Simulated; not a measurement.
# Phonons of MoSe2 (P6_3/mmc) against volume, part 3 of 4

Aim: how do the optical modes of MoSe2 (P6_3/mmc) move with volume?

DFT LDA, scalar-relativistic, plane waves, PAW; PAW set soft_1.

So far, mean high-frequency dielectric constant: step 4 (modes at rest) 14.1.

The database entry behind the starting cell has ideal inner coordinates that were not refined, so it need not match the best structure at ambient conditions.

### 5. Relaxation of a member: 1.06 times the volume at rest

The cell is set to 1.06 times the volume at rest, and shape and atoms relax at that volume.

input.yaml

```yaml
crystal:
  lattice:
    - [3.2820170485, 0.0, 0.0]
    - [-1.6410085243, 2.8423101397, 0.0]
    - [0.0, 0.0, 13.2294679689]
  atoms:
    - { symbol: Se, position: [0.3333333333, 0.6666666667, 0.6240936256] }
    - { symbol: Se, position: [0.6666666667, 0.3333333333, 0.1240936256] }
    - { symbol: Se, position: [0.3333333333, 0.6666666667, 0.8759063744] }
    - { symbol: Se, position: [0.6666666667, 0.3333333333, 0.3759063744] }
    - { symbol: Mo, position: [0.3333333333, 0.6666666667, 0.25] }
    - { symbol: Mo, position: [0.6666666667, 0.3333333333, 0.75] }
kpoints:
  mp_grid: { grid: [12, 12, 3] }
hamiltonian:
  xc: lda
  pseudopotentials: { kind: paw, paw: { folder: soft_1 }, xc_functional: pbe }
scf:
  occupations: { method: gaussian, width: 0.02 }
output:
  forces: true
  stress: true
  eigenvalues: true
relax:
  adjacent_minimum: "off"
  f_tol: 0.001
  max_steps: 60
  cell: { stress_tol: 0.01, fix: [volume] }
```

Launch:

```bash
$ dft run input.yaml --threads 8 --pin off --max-ram 16384MiB --backend cpu --events-out ev --progress --plain --runs-dir out
```

Numbers of over 12 decimals in the logs are rounded to 6 here.

The program printed:

```text
[...]
Crystal: 6 atoms, lattice volume = 123.411 Å³
Basis set: ecut = 420 eV, 2457 PW (Γ)
Bands: 56, of which v1, the nominal top of the filled ones, is band 46 counted from 1 (45 counted from 0)
Symmetry: 24 space group operations
[...]
k-points: 38 of 432
[...]
cell:  # Å, volume = 123.4112 Å³
    - [3.264505, 2.8713457284570958e-11, 0]
    - [-1.632252, 2.827144, 0]
    - [0, 0, 13.371787]
  atoms:
    - { symbol: Se, position: [0.333333, 0.666667, 0.626279] }
    - { symbol: Se, position: [0.666667, 0.333333, 0.126279] }
    - { symbol: Se, position: [0.333333, 0.666667, 0.873721] }
    - { symbol: Se, position: [0.666667, 0.333333, 0.373721] }
    - { symbol: Mo, position: [0.333333, 0.666667, 0.25] }
    - { symbol: Mo, position: [0.666667, 0.333333, 0.750000] }
[key lines of the parts left out:]
SCF converged after 7 iterations
Free energy (F): -31223.169034 eV
Fermi energy:    11.820176 eV
P = ⅓ Tr σ = -1.4904 GPa (-14.904 kbar)
```

Elapsed: 12 s, on 8 threads of Arm Neoverse V1, shared host; peak memory 0.74 GiB; 86 s of CPU time.

Relaxation path:

```
step  energy less that of the first step (eV)  largest force component (eV/Å)  pressure (GPa)  volume (Å³)
   1                                   0.0000                          0.2945           -3.62       123.41
   2                                  -0.0062                          0.2858            0.02       123.41
   3                                  -0.0152                          0.0327           -1.48       123.41
   4                                  -0.0156                          0.0007           -1.54       123.41
   5                                  -0.0156                          0.0002           -1.49       123.41
  6*                                  -0.0156                          0.0002           -1.49       123.41
```

Relaxation steps marked * repeat the geometry before them on a plane-wave basis chosen anew for their cell, so energy and pressure can jump there.

The run keeps the 24 symmetry operations that it works with, so distortions that break them were not tested.

```
conventional cell, symmetrised  before   after  change
                         a (Å)   3.282   3.265  -0.5 %
                         b (Å)   3.282   3.265  -0.5 %
                         c (Å)  13.229  13.372  +1.1 %
              volume (Å³/atom)   20.57   20.57  -0.0 %
```

The atoms that moved most (Å, as changes of fractional coordinates times the final cell):

```
atom     dx     dy      dz  length
 Se3  0.000  0.000  -0.029   0.029
 Se1  0.000  0.000   0.029   0.029
 Se4  0.000  0.000  -0.029   0.029
 Se2  0.000  0.000   0.029   0.029
```

Final coordinates:

```xyz
6
Lattice="3.2645 0.0000 0.0000 -1.6323 2.8271 0.0000 0.0000 0.0000 13.3718" Properties=species:S:1:pos:R:3 pbc="T T T"
Se    0.0000    1.8848    8.3745
Se    1.6323    0.9424    1.6886
Se    0.0000    1.8848   11.6832
Se    1.6323    0.9424    4.9973
Mo    0.0000    1.8848    3.3429
Mo    1.6323    0.9424   10.0288
```

This step gave:

```
pressure          : -1.490 GPa
gap on the k-mesh : 0.9998 eV
volume per atom   : 20.57 Å³
```

The largest force component left is 0.18 meV/Å, at a pressure of -1.49 GPa.

### 6. Modes of this member: 1.06 times the volume at rest

The zone-centre modes follow for 1.06 times the volume at rest, with the response to a field.

input.yaml

```yaml
crystal:
  lattice:
    - [3.2645046624, 0.0, 0.0]
    - [-1.6322523312, 2.8271439684, 0.0]
    - [0.0, 0.0, 13.3717872461]
  atoms:
    - { symbol: Se, position: [0.3333333333, 0.6666666667, 0.6262790888] }
    - { symbol: Se, position: [0.6666666667, 0.3333333333, 0.1262790888] }
    - { symbol: Se, position: [0.3333333333, 0.6666666667, 0.8737209112] }
    - { symbol: Se, position: [0.6666666667, 0.3333333333, 0.3737209112] }
    - { symbol: Mo, position: [0.3333333333, 0.6666666667, 0.25] }
    - { symbol: Mo, position: [0.6666666667, 0.3333333333, 0.75] }
kpoints:
  mp_grid: { grid: [12, 12, 3] }
hamiltonian:
  xc: lda
  pseudopotentials: { kind: paw, paw: { folder: soft_1 }, xc_functional: pbe }
scf:
  occupations: { method: fixed }
output:
  eigenvalues: true
phonons:
  method: dfpt
  dielectric: true
  rigid_motions: translations
```

The program printed:

```text
[...]
Crystal: 6 atoms, lattice volume = 123.411 Å³
Basis set: ecut = 420 eV, 2457 PW (Γ), exchange–correlation on 48×48×180 points (8 copies of the dense FFT grid, shifted against one another)
Bands: 56, of which v1, the nominal top of the filled ones, is band 46 counted from 1 (45 counted from 0)
Symmetry: 24 space group operations
k-points: 121 of 432 (irreducible under 2 space group operations, time reversal used)
[...]
SCF iter   1: F=—  HF=-31224.807782 eV  |F-HF|=—  |Δ(HF+E_count)|=         —  Δρ=4.27e-2  dr2=5.79e0  ethr=3.10e-3  ⟨swp⟩=4.9  Hψ=20879  notcnv=0  defer=819
[...]
SCF iter  12: F=-31223.169037 eV  HF=-31223.169037 eV  |F-HF|=2.55e-11  |Δ(HF+E_count)|=  5.09e-11  Δρ=1.19e-7  dr2=3.48e-11  ethr=1.00e-12  ⟨swp⟩=13.9  Hψ=37748  notcnv=0
SCF 1 converged in 12 iterations: F = -31223.169037 eV  dr2 = 3.48e-11
[...]
Bands: 47, of which v1, the nominal top of the filled ones, is band 46 counted from 1 (45 counted from 0)
k-points: 84 of 576 (irreducible under 8 space group operations)
[...]
Eigensolver: Dense (84 Hₖ)
SCF iter   1: F=—  HF=-31222.954455 eV  |F-HF|=—  |Δ(HF+E_count)|=         —  Δρ=4.94e-4  dr2=1.12e-4  ethr=1.00e-1
[...]
SCF iter   5: F=-31222.954478 eV  HF=-31222.954478 eV  |F-HF|=1.70e-8  |Δ(HF+E_count)|=   7.63e-8  Δρ=7.31e-6  dr2=6.82e-8  ethr=6.72e-10
SCF 1 converged in 5 iterations: F = -31222.954478 eV  dr2 = 6.82e-8
[...]
SCF converged after 12 iterations
Free energy (F): -31223.169037 eV
[...]
Internal energy: -31223.169037 eV  (E = F + TS)
E sigma→0 (E₀):  -31223.169037 eV
Fermi energy:    11.320642 eV
[...]
--- Band table (eV; the first three rows and the last of 121) ---
  k-point 0: bands = [... 42 lower, 9.9244, 10.3130, 10.3136, 11.3206, 14.0283, 14.0283, 14.0691, 14.0691, ... 6 higher]
  k-point 1: bands = [... 42 lower, 9.9178, 9.9178, 10.9135, 11.2282, 14.0348, 14.0348, 14.0540, 14.0540, ... 6 higher]
  k-point 2: bands = [... 42 lower, 9.9326, 10.3372, 10.6207, 11.1958, 13.7655, 13.7926, 13.8435, 13.9770, ... 6 higher]
  k-point 120: bands = [... 42 lower, 9.3244, 9.4483, 10.5895, 10.6412, 12.7892, 13.0597, 13.4696, 13.5200, ... 6 higher]
[...]
ASR residual: 2.053e-4 → 0.000e0 eV/Å²; symmetrization residual: 7.922e-5 eV/Å²
  ASR residual per site (eV/Å²): 2.02e-5 2.02e-5 2.02e-5 2.02e-5 2.05e-4 2.05e-4
[...]
ε∞ (high-frequency dielectric tensor):
       15.946734     0.000000     0.000000
        0.000000    15.946734     0.000000
        0.000000     0.000000     6.831666
  ε⁰ (static dielectric tensor: ions relaxed, cell fixed):
       16.504558    -0.000000    -0.000000
       -0.000000    16.504558     0.000000
       -0.000000     0.000000     6.915242
  ε⁰ − ε∞ (ionic part):
        0.557824    -0.000000    -0.000000
       -0.000000     0.557824     0.000000
       -0.000000     0.000000     0.083577
[...]
Born effective charges Z* (e; rows j = field, columns β = displacement):
    site 0:
         0.92994   -0.00000    0.00000
         0.00000    0.92994   -0.00000
        -0.00000   -0.00000    0.44067
    site 1:
         0.92994   -0.00000    0.00000
        -0.00000    0.92994    0.00000
        -0.00000    0.00000    0.44067
    site 2:
         0.92994   -0.00000   -0.00000
         0.00000    0.92994    0.00000
         0.00000    0.00000    0.44067
    site 3:
         0.92994   -0.00000   -0.00000
        -0.00000    0.92994   -0.00000
         0.00000   -0.00000    0.44067
    site 4:
        -1.85989   -0.00000   -0.00000
         0.00000   -1.85989    0.00000
         0.00000    0.00000   -0.88134
    site 5:
        -1.85989    0.00000   -0.00000
        -0.00000   -1.85989    0.00000
         0.00000    0.00000   -0.88134
  Z* charge neutrality: 3.334e-2 e pre-enforcement
  solved inside a basis spanned on kpoints, on 12×12×4 k-points, its susceptibility summed on 16×16×4: ε∞ is read to err by 9.4e-2, Z* by 2.7e-2 e (field_mesh: kpoints solves on kpoints); Z* is corrected for what the basis lacks
  optical modes at Γ without the LO–TO term, one row a degenerate level:
      ω (cm⁻¹)  modes    IR ((D/Å)²/amu)
         18.32      2             0.0000
         19.51      1             0.0000
        168.49      2             0.0000
        169.13      2             0.0000
        242.05      1             0.0000
        242.19      1             0.0000
        287.80      2             0.0000
        287.83      2             5.3481
        352.37      1             0.6005
        354.42      1             0.0000
  optical modes at Γ + LO–TO along q̂ = [1.0000, 0.0000, 0.0000]:
      ω (cm⁻¹)  modes    IR ((D/Å)²/amu)
         18.32      2             0.0000
         19.51      1             0.0000
        168.49      2             0.0000
[...]
optical modes at Γ + LO–TO along q̂ = [0.0000, 1.0000, 0.0000]:
      ω (cm⁻¹)  modes    IR ((D/Å)²/amu)
[...]
352.37      1             0.6005
        354.42      1             0.0000
  optical modes at Γ + LO–TO along q̂ = [0.0000, 0.0000, 1.0000]:
      ω (cm⁻¹)  modes    IR ((D/Å)²/amu)
         18.32      2             0.0000
         19.51      1             0.0000
        168.49      2             0.0000
        169.13      2             0.0000
        242.05      1             0.0000
        242.19      1             0.0000
        287.80      2             0.0000
        287.83      2             5.3481
        354.42      1             0.0000
        354.52      1             0.6005
```

It took 2.6 min on 8 threads; peak memory 3.5 GiB; 19 min of CPU time.

Numbers from this step:

```yaml
sum_rule_residual_before_enforcement: 2.05e-4 eV/Å²
miss_of_the_charge_sum_rule: 0.03334 e
estimated_error_of_the_dielectric_tensor: 0.09403
estimated_error_of_the_born_charges: 0.02687 e
highest_optical_mode_at_the_zone_centre_no_lo_to_term: 354.4 cm⁻¹
lowest_optical_zone_centre_mode: 18.32 cm⁻¹
mean_high_frequency_dielectric_constant: 12.91
largest_born_charge_third_of_the_trace: -1.534 e
mean_static_dielectric_constant: 13.31
top_of_the_zone_centre_spectrum_with_the_field: 354.5 cm⁻¹
```

Without the LO-TO term. Patterns of degenerate modes are one choice out of their space. The modes at Γ (shares of kinetic energy by element, %):

```
mode  frequency (cm⁻¹)      symmetry  Se %  Mo %
   1               0.0      acoustic    62    38
   2               0.0      acoustic    62    38
   3               0.0      acoustic    62    38
   4              18.3           E2g    62    38
   5              18.3           E2g    62    38
   6              19.5           B1g    62    38
   7             168.5           E2u   100     0
   8             168.5           E2u   100     0
   9             169.1           E1g   100     0
  10             169.1           E1g   100     0
  11             242.1           A1g   100     0
  12             242.2           B2u   100     0
  13             287.8  not assigned    38    62
  14             287.8  not assigned    38    62
  15             287.8  not assigned    38    62
  16             287.8  not assigned    38    62
  17             352.4           A2u    38    62
  18             354.4           B1g    38    62
```

Transverse modes. Lines of the infrared spectrum (strongest = 100):

```
position (cm⁻¹)  lines merged  relative intensity
             18             1                 0.0
             20             1                 0.0
            168             1                 0.0
            169             1                 0.0
            242             2                 0.0
            288             2                 100
            352             1                  11
            354             1                 0.0
```

Without the LO-TO term the lowest optical mode is real, 18.3 cm⁻¹, and the highest lies at 354.4 cm⁻¹.

Between step 4 and this run (volume ratio 1.06) the value for the mean high-frequency dielectric constant moves from 14.1 to 12.9 (-8 %).

### 7. Relaxation of a member: 0.9 times the volume at rest

The cell is set to 0.9 times the volume at rest, and shape and atoms relax at that volume.

input.yaml

```yaml
crystal:
  lattice:
    - [3.1722508643, 0.0, 0.0]
    - [-1.5861254322, 2.7472498357, 0.0]
    - [0.0, 0.0, 12.0233541603]
  atoms:
    - { symbol: Se, position: [0.3333333333, 0.6666666667, 0.6126159071] }
    - { symbol: Se, position: [0.6666666667, 0.3333333333, 0.1126159071] }
    - { symbol: Se, position: [0.3333333333, 0.6666666667, 0.8873840929] }
    - { symbol: Se, position: [0.6666666667, 0.3333333333, 0.3873840929] }
    - { symbol: Mo, position: [0.3333333333, 0.6666666667, 0.25] }
    - { symbol: Mo, position: [0.6666666667, 0.3333333333, 0.75] }
kpoints:
  mp_grid: { grid: [12, 12, 3] }
hamiltonian:
  xc: lda
  pseudopotentials: { kind: paw, paw: { folder: soft_1 }, xc_functional: pbe }
scf:
  occupations: { method: gaussian, width: 0.02 }
output:
  forces: true
  stress: true
  eigenvalues: true
relax:
  adjacent_minimum: "off"
  f_tol: 0.001
  max_steps: 60
  cell: { stress_tol: 0.01, fix: [volume] }
```

The program printed:

```text
[...]
Crystal: 6 atoms, lattice volume = 104.783 Å³
Basis set: ecut = 420 eV, 2069 PW (Γ)
Bands: 56, of which v1, the nominal top of the filled ones, is band 46 counted from 1 (45 counted from 0)
Symmetry: 24 space group operations
[...]
k-points: 38 of 432
[...]
- [3.177289, 2.8913381505410062e-11, 0.0]
    - [-1.588644, 2.751613, 0.0]
    - [0.0, 0.0, 11.985257]
  atoms:
    - { symbol: Se, position: [0.333333, 0.666667, 0.610992] }
    - { symbol: Se, position: [0.666667, 0.333333, 0.110992] }
    - { symbol: Se, position: [0.333333, 0.666667, 0.889008] }
    - { symbol: Se, position: [0.666667, 0.333333, 0.389008] }
    - { symbol: Mo, position: [0.333333, 0.666667, 0.25] }
    - { symbol: Mo, position: [0.666667, 0.333333, 0.75] }
[key lines of the parts left out:]
SCF converged after 9 iterations
Free energy (F): -31222.968853 eV
Fermi energy:    14.882152 eV
P = ⅓ Tr σ = 7.9603 GPa (79.603 kbar)
```

The job ended after 12 s (8 threads; peak memory 0.7 GiB; 92 s of CPU time).

Relaxation path:

```
step  energy less that of the first step (eV)  largest force component (eV/Å)  pressure (GPa)  volume (Å³)
   1                                   0.0000                          0.3523            9.74       104.78
   2                                   0.0014                          0.3251            6.30       104.78
   3                                  -0.0121                          0.0377            7.87       104.78
   4                                  -0.0120                          0.0018            7.88       104.78
   5                                  -0.0128                          0.0003            7.96       104.78
  6*                                  -0.0128                          0.0003            7.96       104.78
```

Relaxation steps marked * repeat the geometry before them on a plane-wave basis chosen anew for their cell, so energy and pressure can jump there. Relaxation steps 2, 4 were tried and not accepted.

Forces are held to the 24 operations that the run works with; a distortion that breaks them can't arise in this run.

```
conventional cell, symmetrised  before   after  change
                         a (Å)   3.172   3.177  +0.2 %
                         b (Å)   3.172   3.177  +0.2 %
                         c (Å)  12.023  11.985  -0.3 %
              volume (Å³/atom)   17.46   17.46  +0.0 %
```

The atoms that moved most (Å, as changes of fractional coordinates times the final cell):

```
atom     dx     dy      dz  length
 Se3  0.000  0.000   0.019   0.019
 Se4  0.000  0.000   0.019   0.019
 Se1  0.000  0.000  -0.019   0.019
 Se2  0.000  0.000  -0.019   0.019
```

Final coordinates:

```xyz
6
Lattice="3.1773 0.0000 0.0000 -1.5886 2.7516 0.0000 0.0000 0.0000 11.9853" Properties=species:S:1:pos:R:3 pbc="T T T"
Se    0.0000    1.8344    7.3229
Se    1.5886    0.9172    1.3303
Se    0.0000    1.8344   10.6550
Se    1.5886    0.9172    4.6624
Mo    0.0000    1.8344    2.9963
Mo    1.5886    0.9172    8.9889
```

Numbers from this step:

```yaml
pressure: 7.960 GPa
gap_on_the_k_mesh: 0.3724 eV
volume_per_atom: 17.46 Å³
```

The largest force component left is 0.32 meV/Å, at a pressure of 7.96 GPa.

(Continued in part 4 of 4.)

[Logs are printed without paths, hosts, clocks, repeated set-up lines and the standing remarks that a program may print on its own settings, such as how far it seeks lower states.]

[Hosts, paths, dates, database ids (printed as entryN), source tags and the programs' standing remarks are cut or masked in the printed files.]
